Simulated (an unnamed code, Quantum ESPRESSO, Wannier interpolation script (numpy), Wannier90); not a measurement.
# Spin Hall response of AgPt, part 3 of 3

Wanted: a Wannier model of AgPt with spin–orbit coupling and its spin Hall conductivity.

Quantum ESPRESSO and Wannier90; PBE, plane waves, spinors with spin–orbit coupling; Wannier interpolation.

So far. Step 8 (Interpolation on dense meshes): The model follows the run's bands within 1.5 eV of the Fermi energy to 16 meV r.m.s. and 108 meV at worst, inside the 50 and 400 meV that were set as limits. Step 8 (Interpolation on dense meshes): On the meshes from coarse to fine the spin Hall component z:xy at 300 K reads 944, 1112 and 1023 (hbar/e) S/cm. The last step changes it by about 9 %.

**9. Spin Hall conductivity by postw90**

Level of this step: PBE plane-wave DFT on spinors with spin-orbit coupling, PseudoDojo norm-conserving fully relativistic potentials; Wannier interpolation, rigid bands, intrinsic parts (Wannier90).

postw90 gives one component by its own formula, as a check of size and sign.

Contents of w.win:

```
(the same file with)
berry = true
berry_task = shc
shc_method = qiao
berry_kmesh = 24 24 12
shc_alpha = 2
shc_beta = 3
shc_gamma = 1
kubo_adpt_smr = false
kubo_smr_fixed_en_width = 0.02
fermi_energy_min = 19.0128
fermi_energy_max = 21.0128
fermi_energy_step = 0.1
```

The run is started by

```bash
> OMP_NUM_THREADS=1 mpirun -n 4 postw90.x w > shc.out
```

Output:

```text
[excerpt: banners, tables of k-points and intermediate centres left out]
                                    SYSTEM
                                    ------
                              Lattice Vectors (Ang)
                    a_1     2.783047   0.000000   0.000000
                    a_2    -1.391523   2.410189   0.000000
                    a_3     0.000000   0.000000   4.795107
                   Unit Cell Volume:      32.16399  (Ang^3)
                        Reciprocal-Space Vectors (Ang^-1)
                    b_1     2.257664   1.303463  -0.000000
                    b_2     0.000000   2.606926   0.000000
                    b_3     0.000000  -0.000000   1.310333
 *----------------------------------------------------------------------------*
 |   Site       Fractional Coordinate          Cartesian Coordinate (Ang)     |
 +----------------------------------------------------------------------------+
 | ag   1   0.00000   0.00000   0.50000   |    0.00000   0.00000   2.39755    |
 | pt   1   0.66667   0.33333   0.00000   |    1.39152   0.80340   0.00000    |
 *----------------------------------------------------------------------------*
 *-------------------------------- POSTW90 -----------------------------------*
 |  Number of Wannier Functions               :                36             |
 |  Number of electrons per state             :                 1             |
 |  Scissor shift applied to conduction bands :             0.000             |
 |  Number of valence bands                   :       not defined             |
 |  Fermi energy     :      21 steps from   19.013 to   21.013 eV             |
 |  Output verbosity (1=low, 5=high)          :                 1             |
 |  Timing Level (1=low, 5=high)              :                 1             |
[... cut ...]
 +----------------------------------------------------------------------------+
 | Completeness relation is fully satisfied [Eq. (B1), PRB 56, 12847 (1997)]  |
 +----------------------------------------------------------------------------+
 |                  b_k Vectors (Ang^-1) and Weights (Ang^2)                  |
 |                  ----------------------------------------                  |
 |            No.         b_k(x)      b_k(y)      b_k(z)        w_b           |
 |            ---        --------------------------------     --------        |
 +----------------------------------------------------------------------------+
 |                           b_k Directions (Ang^-1)                          |
 |                           -----------------------                          |
 |            No.           x           y           z                         |
 |            ---        --------------------------------                     |
 +----------------------------------------------------------------------------+
 Reading restart information from file w.chk :
 written on   at 02:03:57 ... done
 Reading overlaps from w.mmn in get_AA_R
 Reading spin matrices from w.spn in get_SS_R : Created
 Reading spin matrices from w.spn in get_SHC_R : Created
 Reading overlaps from w.mmn in get_SHC_R
 Properties calculated in module  b e r r y
   * Spin Hall Conductivity
     Qiao's SHC (Phys.Rev.B 98.214402)
     Fermi energy scan
 Calculation started
   k-points       wall      diff
 Interpolation grid: 24 24 12
 Using fixed smearing
       fixed smearing width    0.020 eV
 Output data files related to Spin Hall conductivity:
   * w-shc-fermiscan.dat
 All done: postw90 exiting
```

T = 0 K, mesh [24, 24, 12]. The spin Hall conductivity, x:yz by shift of the Fermi energy, zero at the Fermi energy typed for the model:

```tsv
shift of the Fermi energy (eV)	spin Hall conductivity, x:yz ((hbar/e) S/cm)
-1.000	241
-0.900	11
-0.800	160
-0.700	104
-0.600	1093
-0.500	1498
-0.400	808
-0.300	732
-0.200	545
-0.100	1157
0.000	740
0.100	1116
0.200	797
0.300	583
0.400	1456
0.500	316
0.600	728
0.700	-1005
0.800	776
0.900	119
1.000	125
```

The scan is centred on the Fermi energy typed for the model. At zero temperature and on this coarse mesh it is a rough check: at zero shift it gives 740, and the dense sum at 300 K gave 931 for this component.

**10. By hand**

The volume an atom is 16.08 Å³, and its cube root, d = 2.52 Å, serves as a length scale. One conductance quantum over that length gives (e²/h)/d = 3.874×10⁻⁵ S / 2.52×10⁻⁸ cm = 1537 S/cm. The computed 1023 (ħ/e) × S/cm is 0.67 of that. For a sample with a resistivity of 50 μΩ cm (σ = 2×10⁴ S/cm, a value assumed for the example) the spin Hall angle, θ = (2e/ħ) σ_s/σ, would be 2 × 1023/20000 = 10 %; authors who leave out the factor 2 quote half of that.

**11. What came out**

```json
{
  "spin Hall conductivity z:xy (spin:current,field) at 300 K": "1023 (hbar/e) S/cm",
  "orbital Hall conductivity z:xy at 300 K, atom-centred L of d and f shells and p of p-block atoms": "1700 (hbar/e) S/cm",
  "Wannier functions": "36, miss along the path 16 meV r.m.s. near the Fermi energy"
}
```

The spin Hall conductivity z:xy is 1023 (hbar/e) S/cm, a sizeable value. Within ±1.0 eV this spin Hall component is largest in size, about 1280, with the Fermi energy shifted by -0.30 eV, and it changes sign in that range; away from zero shift the mesh wasn't checked. Along the transition series the intrinsic spin Hall conductivity tends to be negative up to about seven s and d electrons an atom and positive beyond, following the sign of L·S. This crystal has 10, and its sign follows the trend. The curvature on the map reaches about 39 Å². Only the intrinsic part is computed; wherever there are carriers, scattering adds side-jump and skew parts of either sign. The cell comes from a database of computed structures and need not be a phase that has been made.

[Logs and program files are shortened in this print: banners, set-up blocks, solver, clock and traceback lines can be left out without a mark of their own.]

[Logs are printed without paths, hosts, clocks, repeated set-up lines and the standing remarks that a program may print on its own settings, such as how far it seeks lower states.]

[Hosts, paths, dates, database ids (printed as entryN), source tags and the programs' standing remarks are cut or masked in the printed files.]

[Where a cell is said to come from a database of computed structures, the database is the Materials Project.]

[Lattice constants of own cells that a recipe calls measured were typed without a cited source.]

[This study's Quantum ESPRESSO runs used version 7.5.]
